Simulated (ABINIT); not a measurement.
# Beyond one shot: SnS2 (Berndtite-2T), part 3 of 3

Wanted: G0W0 and self-consistent gaps of SnS2 (Berndtite-2T), with the cost of the cycles.

ABINIT 10.8.3; PBE and many-body steps on it, plane waves. Known limits of the many-body steps: not at the basis limit; no spin-orbit coupling; coarse k mesh.

So far. Step 11 (QSGW, cycle 3): Against the cycle before, the gap moves by +0.007 eV.

The database entry behind the starting cell differs from later determinations by our own check (c about 0.5 % short), so it need not match the best structure at ambient conditions.

## Step 14: QSGW, cycle 4

This step: QSGW on PBE, plane waves, norm-conserving pseudopotentials.

Contents of run.abi:

```
acell 3*1.0 Angstrom
rprim 
  3.639000000016 -0.000000000004 0.000000000000
  -1.819500000005 3.151466444388 0.000000000000
  0.000000000000 0.000000000000 5.868000000000
ntypat 2
znucl 50 16
natom 3
typat 1 2 2
xred 
  0.000000000000 0.000000000000 0.000000000000
  0.333333333333 0.666666666667 0.250000000000
  0.666666666667 0.333333333333 0.750000000000
pp_dirpath "pseudos"
pseudos "Sn.upf, S.upf"
ecut 38
ngkpt 3 3 2
nshiftk 1
shiftk 0 0 0
kptopt 1
chksymbreak 0
istwfk *1
occopt 1
irdwfk 1
optdriver 4
nband 126
gwcalctyp 28
ecutsigx 38
symsigma 0
nkptgw 6
kptgw 
  0.0000000000 0.0000000000 0.0000000000
  0.3333333333 0.0000000000 0.0000000000
  0.3333333333 0.3333333333 0.0000000000
  0.0000000000 0.0000000000 0.5000000000
  0.3333333333 0.0000000000 0.5000000000
  0.3333333333 0.3333333333 0.5000000000
bdgw 
  12 31
  12 31
  12 31
  12 31
  12 31
  12 31
ecuteps 5
irdscr 1
ppmodel 1
irdqps 1
rhoqpmix 0.3
indata_prefix "in"
outdata_prefix "out"
tmpdata_prefix "tmp"
```

On the command line:

```bash
> OMP_NUM_THREADS=1 mpirun -n 4 abinit run.abi > log
```

Numbers of over 12 decimals in the logs are rounded to 6 here.

The log of the run:

```text
.Version 10.8.3 of ABINIT. v10.8.2 released Aug 2026.

 Symmetries : space group P-3 m 1 (#164); Bravais hP (primitive hexag.)
[... echo of the input left out ...]
== DATASET  1 ==================================================================
-   mpi_nproc: 4, omp_nthreads: 1 (-1 if OMP is not activated)

--- !DatasetInfo
iteration_state: {dtset: 1, }
dimensions: {natom: 3, nkpt: 6, mband: 126, nsppol: 1, nspinor: 1, nspden: 1, mpw: 5155, }
cutoff_energies: {ecut:  38.0, pawecutdg:  -1.0, }
[...]
.  kptgw no:  4; Maximum DeltaE = (   0.009  -0.000) for band index: 16
.  kptgw no:  5; Maximum DeltaE = (  -0.001   0.001) for band index: 20
.  kptgw no:  6; Maximum DeltaE = (   0.001   0.001) for band index: 19

== END DATASET(S) ==============================================================
================================================================================

 -outvars: echo values of variables after computation  --------
           etotal      0.0000000000E+00
            nband         126
             nkpt           6
          spgroup         164
 [... the other variables as echoed above ...]

 Calculation completed.
```

The job ended after 91 s (4 MPI ranks of Arm Neoverse V1, shared host; peak memory 1.3 GiB).

This step gave:

| Property | Result |
| --- | --- |
| quasiparticle gap on the mesh | 3.085 eV |
| gap of the density functional on the mesh | 1.903 eV |
| k of the valence top | 0, 0, 0 |
| k of the conduction bottom | 0.3333, 0, 0.5 |
| least direct quasiparticle gap on the computed points | 3.143 eV |

Against the cycle before, the gap moves by −0.007 eV.

## Step 15: Screening, 3×3×2 mesh, 126 bands, screening to 136.1 eV

This step: RPA screening on PBE, plane waves, norm-conserving pseudopotentials.

Contents of run.abi:

```
acell 3*1.0 Angstrom
rprim 
  3.639000000016 -0.000000000004 0.000000000000
  -1.819500000005 3.151466444388 0.000000000000
  0.000000000000 0.000000000000 5.868000000000
ntypat 2
znucl 50 16
natom 3
typat 1 2 2
xred 
  0.000000000000 0.000000000000 0.000000000000
  0.333333333333 0.666666666667 0.250000000000
  0.666666666667 0.333333333333 0.750000000000
pp_dirpath "pseudos"
pseudos "Sn.upf, S.upf"
ecut 38
ngkpt 3 3 2
nshiftk 1
shiftk 0 0 0
kptopt 1
chksymbreak 0
istwfk *1
occopt 1
irdwfk 1
optdriver 3
nband 126
ecuteps 5
inclvkb 2
awtr 1
symchi 1
gwcalctyp 28
mbpt_sciss 1.251 eV
nqptdm 1
qptdm 
  0 0 0
indata_prefix "in"
outdata_prefix "out"
tmpdata_prefix "tmp"
```

The log of the run:

```text
.Version 10.8.3 of ABINIT. v10.8.2 released Aug 2026.

 Symmetries : space group P-3 m 1 (#164); Bravais hP (primitive hexag.)
[... echo of the input left out ...]
== DATASET  1 ==================================================================
-   mpi_nproc: 4, omp_nthreads: 1 (-1 if OMP is not activated)

--- !DatasetInfo
iteration_state: {dtset: 1, }
dimensions: {natom: 3, nkpt: 6, mband: 126, nsppol: 1, nspinor: 1, nspden: 1, mpw: 5155, }
cutoff_energies: {ecut:  38.0, pawecutdg:  -1.0, }
[...]
[... chi0 elements left out ...]
 For q-point:  0.000010 0.000020 0.000030
  dielectric constant =   8.7920
  dielectric constant without local fields =  10.0734

  Average fulfillment of the sum rule on Im[epsilon] for q-point    1 :     67.11  [%]
[... wings left out ...]
== END DATASET(S) ==============================================================
================================================================================

 -outvars: echo values of variables after computation  --------
           etotal      0.0000000000E+00
            nband         126
             nkpt           6
          spgroup         164
 [... the other variables as echoed above ...]

 Calculation completed.
```

Run time: 11 s. Hardware: 4 MPI ranks; peak memory 0.8 GiB; 42 s of CPU time.

Numbers from this step:

* ε∞ with local fields, on this mesh, along the program's q direction: 8.792
* the same without local fields: 10.07
* plasma frequency: 26.39 eV
* plane waves in the screening matrix: 245

This screening uses the functional's bands under a rigid shift, the mean opening of the cycle before.

## Step 16: Screening, 3×3×2 mesh, 126 bands, screening to 136.1 eV

This step: RPA screening on PBE from quasiparticle energies and orbitals, plane waves, norm-conserving pseudopotentials.

run.abi, as its differences from that of step 15:

```diff
@@ -30,7 +30,11 @@
 symchi 1
+irdqps 1
 gwcalctyp 28
-mbpt_sciss 1.251 eV
-nqptdm 1
+nqptdm 5
 qptdm 
-  0 0 0
+  0.3333333333 0.0000000000 0.0000000000
+  0.3333333333 0.3333333333 0.0000000000
+  0.0000000000 0.0000000000 0.5000000000
+  0.3333333333 0.0000000000 0.5000000000
+  0.3333333333 0.3333333333 0.5000000000
 indata_prefix "in"
```

Contents of mrgscr.stdin:

```
2
merged
q0_SCR
out_SCR
1
```

On the command line:

```bash
> OMP_NUM_THREADS=1 mpirun -n 4 abinit run.abi > log; mrgscr < mrgscr.stdin
```

The log of the run:

```text
.Version 10.8.3 of ABINIT. v10.8.2 released Aug 2026.

 Symmetries : space group P-3 m 1 (#164); Bravais hP (primitive hexag.)
[... echo of the input left out ...]
== DATASET  1 ==================================================================
-   mpi_nproc: 4, omp_nthreads: 1 (-1 if OMP is not activated)

--- !DatasetInfo
iteration_state: {dtset: 1, }
dimensions: {natom: 3, nkpt: 6, mband: 126, nsppol: 1, nspinor: 1, nspden: 1, mpw: 5155, }
cutoff_energies: {ecut:  38.0, pawecutdg:  -1.0, }
[...]
q-point number  1        q = ( 0.333333, 0.000000, 0.000000) [r.l.u.]
--------------------------------------------------------------------------------
[... chi0 elements left out ...]
  Average fulfillment of the sum rule on Im[epsilon] for q-point    2 :     72.07  [%]

--------------------------------------------------------------------------------
  q-point number  2        q = ( 0.333333, 0.333333, 0.000000) [r.l.u.]
--------------------------------------------------------------------------------
[... chi0 elements left out ...]
  Average fulfillment of the sum rule on Im[epsilon] for q-point    3 :     69.04  [%]

 [... 3 further q-points ...]
```

Wall time 16 s (4 MPI ranks); peak memory 0.77 GiB.

This step gave:

```
plasma frequency                    : 26.39 eV
plane waves in the screening matrix : 245
```

This screening reads the quasiparticle levels of the cycle before.

## Step 17: QSGW, cycle 5

This step: QSGW on PBE, plane waves, norm-conserving pseudopotentials.

run.abi, as its differences from that of step 16:

```diff
@@ -24,12 +24,10 @@
 irdwfk 1
-optdriver 3
+optdriver 4
 nband 126
-ecuteps 5
-inclvkb 2
-awtr 1
-symchi 1
-irdqps 1
 gwcalctyp 28
-nqptdm 5
-qptdm 
+ecutsigx 38
+symsigma 0
+nkptgw 6
+kptgw 
+  0.0000000000 0.0000000000 0.0000000000
   0.3333333333 0.0000000000 0.0000000000
@@ -39,2 +37,14 @@
   0.3333333333 0.3333333333 0.5000000000
+bdgw 
+  12 31
+  12 31
+  12 31
+  12 31
+  12 31
+  12 31
+ecuteps 5
+irdscr 1
+ppmodel 1
+irdqps 1
+rhoqpmix 0.3
 indata_prefix "in"
```

On the command line:

```bash
> OMP_NUM_THREADS=1 mpirun -n 4 abinit run.abi > log
```

The log of the run:

```text
.Version 10.8.3 of ABINIT. v10.8.2 released Aug 2026.

 Symmetries : space group P-3 m 1 (#164); Bravais hP (primitive hexag.)
[... echo of the input left out ...]
== DATASET  1 ==================================================================
-   mpi_nproc: 4, omp_nthreads: 1 (-1 if OMP is not activated)

--- !DatasetInfo
iteration_state: {dtset: 1, }
dimensions: {natom: 3, nkpt: 6, mband: 126, nsppol: 1, nspinor: 1, nspden: 1, mpw: 5155, }
cutoff_energies: {ecut:  38.0, pawecutdg:  -1.0, }
[...]
.  kptgw no:  4; Maximum DeltaE = (   0.003  -0.000) for band index: 16
.  kptgw no:  5; Maximum DeltaE = (  -0.000  -0.000) for band index: 20
.  kptgw no:  6; Maximum DeltaE = (  -0.000   0.001) for band index: 20

== END DATASET(S) ==============================================================
================================================================================

 -outvars: echo values of variables after computation  --------
           etotal      0.0000000000E+00
            nband         126
             nkpt           6
          spgroup         164
 [... the other variables as echoed above ...]

 Calculation completed.
```

Run time: 88 s. Hardware: 4 MPI ranks; peak memory 1.3 GiB.

This step gave:

| Property | Result |
| --- | --- |
| quasiparticle gap on the mesh | 3.084 eV |
| gap of the density functional on the mesh | 1.903 eV |
| k of the valence top | 0, 0, 0 |
| k of the conduction bottom | 0.3333, 0, 0.5 |
| least direct quasiparticle gap on the computed points | 3.148 eV |

Against the cycle before, the gap moves by −0.001 eV.

## Step 18: The runs together

Times are wall times on 4 MPI ranks of Arm Neoverse V1, shared host, good to a factor of about two. A run's time includes the screening step that it read.

```csv
run,mesh,bands,screening cutoff (eV),DFT gap (eV),gap on the mesh (eV),direct (eV),ε∞ used,time
G0W0,3×3×2,126,136.1,1.903,2.796,2.882,11.03,38 s
"QSGW, cycle 1",3×3×2,126,136.1,1.903,3.039,3.110,11.03,1.9 min
"QSGW, cycle 2",3×3×2,126,136.1,1.903,3.085,3.145,8.85,1.9 min
"QSGW, cycle 3",3×3×2,126,136.1,1.903,3.092,3.150,8.79,1.9 min
"QSGW, cycle 4",3×3×2,126,136.1,1.903,3.085,3.143,8.78,2 min
"QSGW, cycle 5",3×3×2,126,136.1,1.903,3.084,3.148,8.79,1.9 min
```

## Step 19: Results

```yaml
g0w0: 2.796 eV
qsgw_cycle_1: 3.039 eV
qsgw_cycle_2: 3.085 eV
qsgw_cycle_3: 3.092 eV
qsgw_cycle_4: 3.085 eV
qsgw_cycle_5: 3.084 eV
known_limits: not at the basis limit; no spin-orbit coupling; coarse k mesh
```

In words: Only the bands that the input lists are updated; the others, empty or deep, keep the functional's energies or take a rigid shift. QSGW ends at 3.08 eV, +0.29 eV from G0W0, after 5 cycles that took 9.3 min beside the first screening; the last moved the gap by 0.001 eV. Bands and cutoff are finite, so the gap is not at the basis limit. The miss can reach some tenths of an eV and take either sign; the mesh is an error of its own. A denser mesh or path gives a starting gap of 1.42 eV: the GW mesh misses a band edge, so its gaps are not the fundamental one. The 3×3×2 mesh is coarse for this cell, which bears on the long-range parts of exchange and screening. In the updated screening the q = 0 part is built from Kohn-Sham bands under a rigid shift, the other q from the quasiparticle levels. The many-body steps are scalar-relativistic: spin-orbit coupling is not in them.

[Paths, hosts, dates, memory and timing lines, banners, echoed tables and standing remarks are left out of the program output.]

[Logs are printed without paths, hosts, clocks, repeated set-up lines and the standing remarks that a program may print on its own settings, such as how far it seeks lower states.]

[Runs of the session that timed out or met a known fault of the program may be left out.]

[Hosts, paths, dates, database ids (printed as entryN), source tags and the programs' standing remarks are cut or masked in the printed files.]

[G0W0 gaps are taken among the corrected bands and points alone; a level outside them can change the order at an edge.]

[Where the unnamed code stands beside ABINIT at settings called matched, ABINIT's density can come from a denser mesh and the files from another edition; pairs whose starting gaps differed by over 0.03 eV were left out, so agreement reads better than it is.]
